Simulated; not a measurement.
**How little is enough? Convergence of the optics of CaF2 (Fluorite)**

Numerical settings are varied one series at a time, to find where the response of CaF2 (Fluorite) stops changing and what that costs.

Main program and level: unnamed code; DFT, PBE, plane-wave PAW, default files, scalar-relativistic, independent-particle optical response without local fields.

### 1. The starting structure

Symmetry: Fm-3m, No. 225, cubic system. The conventional cell has a = 5.462 Å, b = 5.462 Å, c = 5.462 Å, α = 90.00°, β = 90.00°, γ = 90.00°. Nearest to Ca lie 8 F at 2.37 Å. Nearest to F lie 4 Ca at 2.37 Å. Farther neighbours and most contacts between anions are not listed.

Structure file:

```cif
data_structure
_symmetry_space_group_name_H-M 'Fm-3m'
_symmetry_Int_Tables_number 225
_cell_length_a 5.4620
_cell_length_b 5.4620
_cell_length_c 5.4620
_cell_angle_alpha 90.000
_cell_angle_beta 90.000
_cell_angle_gamma 90.000
_cell_volume 162.95
loop_
_atom_site_label
_atom_site_type_symbol
_atom_site_symmetry_multiplicity
_atom_site_Wyckoff_symbol
_atom_site_fract_x
_atom_site_fract_y
_atom_site_fract_z
_atom_site_occupancy
Ca1 Ca 4 a 0.00000 0.00000 0.00000 1
F1 F 8 c 0.25000 0.25000 0.75000 1
```

### 2. Ground state and bands

The self-consistent density comes first; it also tells whether there is a gap, which decides the occupations and the need for a Drude term.

input.yaml reads:

```yaml
crystal:
  lattice:
    - [0.0, 2.731, 2.731]
    - [2.731, 0.0, 2.731]
    - [2.731, 2.731, 0.0]
  atoms:
    - { symbol: Ca, position: [0.0, 0.0, 0.0] }
    - { symbol: F, position: [0.75, 0.75, 0.75] }
    - { symbol: F, position: [0.25, 0.25, 0.25] }
kpoints:
  mp_grid: { grid: [7, 7, 7] }
  band_path:
    path:
      - [[0.0, 0.0, 0.0], [0.5, 0.0, 0.5], [0.5, 0.25, 0.75], [0.375, 0.375, 0.75], [0.0, 0.0, 0.0], [0.5, 0.5, 0.5], [0.625, 0.25, 0.625], [0.5, 0.25, 0.75], [0.5, 0.5, 0.5], [0.375, 0.375, 0.75]]
      - [[0.625, 0.25, 0.625], [0.5, 0.0, 0.5]]
    npoints: 5
scf:
  occupations: { method: fermi_dirac, width: 0.05 }
  n_extra_bands: 7
hamiltonian:
  xc: pbe
  pseudopotentials: { kind: paw }
output:
  forces: true
  stress: true
  populations: true
  write_bands: true
```

Run with:

```bash
> dft run input.yaml --threads 4 --pin off --max-ram 8192MiB --backend cpu --events-out ev --progress --plain --runs-dir out
```

Output:

```text
[...]
Crystal: 3 atoms, lattice volume = 40.738 Å³
Basis set: ecut = 420 eV, 821 PW (Γ), exchange–correlation on 54×54×54 points (8 copies of the dense FFT grid, shifted against one another)
Bands: 19, of which v1, the nominal top of the filled ones, is band 12 counted from 1 (11 counted from 0)
[...]
Space group: Fm-3m (ITA 225), of the structure as read, at distance tolerance 3.4e-5 Å
k-points: 20 of 343
[...]
preconditioner: auto → none  [insulator: Δε(μ)=7.337 eV  Ē_g=19.754 eV  σ=0.050 eV  W_gap=1.00  n_scr=14 (ndim 8)  ℏωp=27.3 eV  f_vac=0.118  D(μ)=0.00/eV (n_scr^D=0)  ε∞_Penn≈2.9]
[...]
SCF 1 converged in 7 iterations: F = -3439.803161 eV  dr2 = 5.27e-8
[...]
SCF converged after 7 iterations
Free energy (F): -3439.803161 eV
[...]
Fermi energy:    7.037386 eV
[...]
```

It took 0.47 s on 4 threads of Intel Xeon Platinum 8488C (Sapphire Rapids), shared host; peak memory 0.43 GiB; 1.4 s of CPU time.

There is a gap, 7.30 eV on the path, so no carriers' term is needed. The cell is left with a pressure of 2.2 GPa, as it stands unrelaxed at this level.

### 3. Spectrum

With the density converged, the vertical transitions are summed over the zone.

input.yaml, the sections that differ from step 2:

```yaml
kpoints:
  mp_grid: { grid: [7, 7, 7] }
scf:
  occupations: { method: fixed }
output:
  optics:
    e_range: [0, 15]
    de: 0.05
    sigma: 0.15
    nscf_kmesh: { grid: [10, 10, 10] }
    bands: { spectra_wanted_up_to: 15 }
# crystal, hamiltonian: as in step 2
```

Output:

```text
[...]
Crystal: 3 atoms, lattice volume = 40.738 Å³
Basis set: ecut = 420 eV, 821 PW (Γ)
Bands: 16, of which v1, the nominal top of the filled ones, is band 12 counted from 1 (11 counted from 0)
[...]
k-points: 20 of 343
[...]
SCF 1 converged in 10 iterations: F = -3439.803506 eV  dr2 = 1.34e-14
[...]
SCF converged after 10 iterations
Free energy (F): -3439.803506 eV
[...]
Fermi energy:    3.296093 eV
[...]
(head of the table of spectra)
# eps_inf(xx yy zz) = 2.370539 2.370539 2.370539
# eps_inf_bands = all
# eps_inf_summed_bands(xx yy zz) = 2.240121 2.240121 2.240121
# eps_inf_completed(xx yy zz) = 2.370539 2.370539 2.370539
# k_sum = mesh_cells
# eps2_relative_error = 0.0017
# eps_inf_relative_error = 0.0037
# f_sum_n_eff(xx yy zz) = 11.055162 11.055162 11.055162 of n_electrons = 24.000000
# f_sum_n_eff_momentum_only(xx yy zz) = 9.910050 9.910050 9.910050
# n_bands = 26
# n_bands_set_by = photon_energy
# valid_up_to_ev = 23.702000
# evaluated_top_ev = 64.200000
# all_electron_strengths = true
# band_completion = completed
# lanczos_steps = 10
# wanted_up_to_ev = 15.000000
# change_inside_cells = 0.0006 (estimated)
```

It took 3.3 s on 4 threads; peak memory 0.71 GiB.

Table of Im ε, any direction by photon energy; read off at these points:

```
photon energy (eV)  Im ε, any direction
              7.00                    0
              7.50               0.0412
              8.00                0.368
              8.50                0.528
              9.00                0.642
              9.50                 1.77
             10.00                 4.60
             10.50                 4.92
             10.75                 5.23
             11.00                 3.42
             11.50                 2.81
             12.00                 2.21
             12.50                 1.69
             13.00                0.670
             13.50                0.313
             14.00                0.225
             14.50                0.306
             15.00                0.475
```

The Im ε, any direction has its highest peak at 10.8 eV. 

### 4. K-mesh of the sum at mesh points

A plain sum over mesh points converges slowly, because sharp features of the joint density of states are sampled at few places.

input.yaml: that of step 3 with these lines changed.

```diff
@@ -21,3 +21,4 @@
     sigma: 0.15
-    nscf_kmesh: { grid: [10, 10, 10] }
+    nscf_kmesh: { grid: [4, 4, 4] }
+    kdotp_interpolation: "off"
     bands: { spectra_wanted_up_to: 15 }
```

The other runs of the series differ from it in this setting alone.

```
k-mesh of the sum at mesh points  electronic dielectric constant ε∞, mean over x, y and z (by symmetry where fewer were run)  against the last (%)  curve against the last (%)   time  memory (GiB)
                           4×4×4                                                                                       2.371                 +0.03                        32.7  1.1 s          0.42
                           6×6×6                                                                                       2.371                 +0.00                        15.8  1.3 s          0.42
                           8×8×8                                                                                       2.371                 -0.00                         6.8  1.6 s          0.44
                        10×10×10                                                                                       2.371                 +0.00                         5.4  2.1 s          0.46
                        14×14×14                                                                                       2.371                 +0.00                         2.2  3.6 s          0.54
                        19×19×19                                                                                       2.371                 +0.00                         0.0  6.6 s          0.69
```

The curve's departure is the area between Im ε of a run and of the last, over the area under the last, as far as both reach. Times are for 4 threads of Intel Xeon Platinum 8488C (Sapphire Rapids), shared host.

The Im ε has structure finer than the step of the table below, so its rows give means over 0.5 eV, whole bins alone (the curve runs from 0 to 15 eV). Peaks (eV: height): 4×4×4 9.10: 2.77, 10.25: 7.13, 10.85: 6.46, 11.30: 3.46, 12.05: 2.79, 12.50: 2.47, 12.95: 2.00; 10×10×10 10.50: 5.15; 19×19×19 10.75: 5.23.

The runs together. Im ε against photon energy; means over each step:

```
photon energy (eV)    4×4×4  10×10×10  19×19×19
               6.5        0         0         0
               7.0   9.8e-4    6.3e-5    1.4e-5
               7.5    0.411    0.0555    0.0737
               8.0   0.0154     0.345     0.362
               8.5  0.00852     0.585     0.526
               9.0     1.42     0.635     0.629
               9.5     1.77      1.85      1.89
              10.0     4.99      4.56      4.58
              10.5     3.87      5.05      5.01
              11.0     4.25      3.76      3.74
              11.5     2.87      2.77      2.78
              12.0     2.13      2.35      2.34
              12.5     1.64      1.64      1.67
              13.0     1.11     0.686     0.671
              13.5    0.267     0.299     0.332
              14.0    0.209     0.264     0.224
              14.5    0.191     0.282     0.302
```

Even the cheapest run, 4×4×4, lies within 1 % of the last. The whole curve is within 5 % from 14×14×14 on.

### 5. K-mesh with k·p interpolation

Interpolation inside the mesh's cells should converge on much coarser meshes.

input.yaml: that of step 4 with these lines changed.

```diff
@@ -22,3 +22,2 @@
     nscf_kmesh: { grid: [4, 4, 4] }
-    kdotp_interpolation: "off"
     bands: { spectra_wanted_up_to: 15 }
```

The other runs of the series differ from it in this setting alone.

```
k-mesh with k·p interpolation  electronic dielectric constant ε∞, mean over x, y and z (by symmetry where fewer were run)  against the last (%)  main peak (eV)  curve against the last (%)   time  memory (GiB)
                        4×4×4                                                                                       2.371                 +0.01           10.73                         0.2  1.4 s          0.57
                        6×6×6                                                                                       2.371                 +0.02           10.73                         0.1  1.9 s           0.6
                        8×8×8                                                                                       2.371                 +0.01           10.73                         0.0  2.8 s          0.65
                     10×10×10                                                                                       2.371                 -0.00           10.73                         0.1  3.3 s          0.71
                     16×16×16                                                                                       2.371                 +0.00           10.73                         0.0  7.4 s             1
```

Times are for 4 threads of Intel Xeon Platinum 8488C (Sapphire Rapids), shared host.

The runs together. The Im ε by photon energy; read off at these points:

```
photon energy (eV)   4×4×4  8×8×8 = 16×16×16
              7.00       0                 0
              7.50  0.0415            0.0409
              8.00   0.366             0.368
              8.50   0.525             0.528
              9.00   0.645             0.640
              9.50    1.77              1.77
             10.00    4.58              4.60
             10.50    4.90              4.90
             10.75    5.24              5.24
             11.00    3.42              3.42
             11.50    2.81              2.80
             12.00    2.20              2.21
             12.50    1.68              1.69
             13.00   0.670             0.670
             13.50   0.313             0.313
             14.00   0.225             0.225
             14.50   0.305             0.307
             15.00   0.478             0.472
```

Even the cheapest run, 4×4×4, lies within 1 % of the last. The whole curve is within 5 % from 4×4×4 on.

### 6. Number of bands

Each empty band adds transitions at higher energy and a little to the static response.

input.yaml: that of step 5 with these lines changed.

```diff
@@ -21,3 +21,3 @@
     sigma: 0.15
-    nscf_kmesh: { grid: [4, 4, 4] }
-    bands: { spectra_wanted_up_to: 15 }
+    nscf_kmesh: { grid: [10, 10, 10] }
+    bands: { spectra_wanted_up_to: 6 }
```

The other runs of the series differ from it in this setting alone.

```
number of bands  ε∞ from the summed bands alone  against the last (%)   time  memory (GiB)
       18 bands                            1.94                -17.35  2.9 s          0.62
       21 bands                           2.084                -11.21  2.9 s          0.67
       26 bands                            2.24                 -4.58  3.3 s          0.71
       38 bands                           2.313                 -1.45  3.4 s          0.78
       59 bands                           2.348                 +0.00  4.1 s          0.82
```

Times are for 4 threads of Intel Xeon Platinum 8488C (Sapphire Rapids), shared host.

The runs together. Im ε against photon energy; read off at these points:

```
photon energy (eV)  18 bands  26 bands  59 bands
               7.2    3.3e-5    3.3e-5    3.3e-5
               7.4   0.00799   0.00805   0.00795
               7.6     0.114     0.114     0.114
               7.8     0.273     0.273     0.272
               8.0     0.368     0.368     0.368
```

The last two runs still differ by 1.5 %, so the number of bands isn't converged to 1 % within this series. With the program's estimate for the higher bands added, the runs give 2.370 to 2.372, so the estimate removes most of this error.

### 7. Basis size

The basis has to describe filled and empty states alike.

input.yaml: that of step 6 with these lines changed.

```diff
@@ -16,2 +16,4 @@
   pseudopotentials: { kind: paw }
+basis:
+  ecutwfc: 230.0
 output:
@@ -22,2 +24,2 @@
     nscf_kmesh: { grid: [10, 10, 10] }
-    bands: { spectra_wanted_up_to: 6 }
+    bands: { spectra_wanted_up_to: 15 }
```

The other runs of the series differ from it in this setting alone.

```
basis size  electronic dielectric constant ε∞, mean over x, y and z (by symmetry where fewer were run)  against the last (%)  main peak (eV)  curve against the last (%)   time  memory (GiB)
    230 eV                                                                                       2.306                 -2.73           10.83                        16.6  3.3 s          0.68
    290 eV                                                                                        2.35                 -0.90           10.25                         4.8  2.6 s          0.69
    360 eV                                                                                       2.368                 -0.12           10.73                         0.5  2.9 s           0.7
    420 eV                                                                                       2.371                 -0.02           10.73                         0.2  3.3 s          0.71
    520 eV                                                                                       2.371                 -0.00           10.73                         0.1  3.9 s          0.74
    670 eV                                                                                       2.371                 +0.00           10.73                         0.0  5.2 s          0.78
```

Times are for 4 threads of Intel Xeon Platinum 8488C (Sapphire Rapids), shared host.

From 290 eV on, the result stays within 1 % of the last run, at 50 % of its time. The whole curve is within 5 % from 290 eV on.

### 8. K-mesh of the static perturbation run

This series holds local fields and the functional's kernel, unlike the sums above. Perturbation theory needs no empty bands, but the field response converges with the mesh more slowly than the energy.

input.yaml, the sections that differ from step 7:

```yaml
kpoints:
  mp_grid: { grid: [4, 4, 4] }
dielectric:
  field_mesh: kpoints
# crystal, scf, hamiltonian: as in step 7
# basis: removed
# output: removed
```

The other runs of the series differ from it in this setting alone.

```
k-mesh of the static perturbation run  electronic dielectric constant ε∞, mean over x, y and z (by symmetry where fewer were run)  against the last (%)    time  memory (GiB)
                                4×4×4                                                                                       2.278                 -0.15  0.71 s          0.45
                                5×5×5                                                                                       2.281                 -0.03   0.9 s          0.46
                                7×7×7                                                                                       2.281                 +0.00   1.6 s           0.5
                             10×10×10                                                                                       2.281                 +0.00   3.7 s          0.61
```

Times are for 4 threads of Intel Xeon Platinum 8488C (Sapphire Rapids), shared host.

Even the cheapest run, 4×4×4, lies within 1 % of the last.

### 9. Summary of results

```yaml
k_mesh_of_the_sum_at_mesh_points: 4×4×4 (2.371, 1.1 s)
k_mesh_with_k_p_interpolation: 4×4×4 (2.371, 1.4 s)
number_of_bands: not converged (2.348, 4.1 s)
basis_size: 290 eV (2.350, 2.6 s)
k_mesh_of_the_static_perturbation_run: 4×4×4 (2.278, 0.71 s)
```

**Reading.** Settings that hold the static response within 1 %: basis size: 290 eV; k-mesh of the static perturbation run: 4×4×4; k-mesh of the sum at mesh points: 4×4×4; k-mesh with k·p interpolation: 4×4×4. Not converged here: number of bands (summed bands alone). The static response is most sensitive to the number of bands (summed bands alone), where the cheapest run is off by 17.3 %. For the whole curve within 5 %: k-mesh of the sum at mesh points: 14×14×14; k-mesh with k·p interpolation: 4×4×4; basis size: 290 eV. Converging each setting alone doesn't prove that they hold together. Convergence concerns the numerics only. In the base spectrum excitons and phonon-assisted transitions are missing, and so are local fields; PBE gaps are as a rule too small, which pulls the onset down and ε∞ up. In the base run ε includes the program's bounded estimate of what the bands above those summed add.

[Logs are printed without paths, hosts, clocks, repeated set-up lines and the standing remarks that a program may print on its own settings, such as how far it seeks lower states.]

[Hosts, paths, dates, database ids (printed as entryN), source tags and the programs' standing remarks are cut or masked in the printed files.]
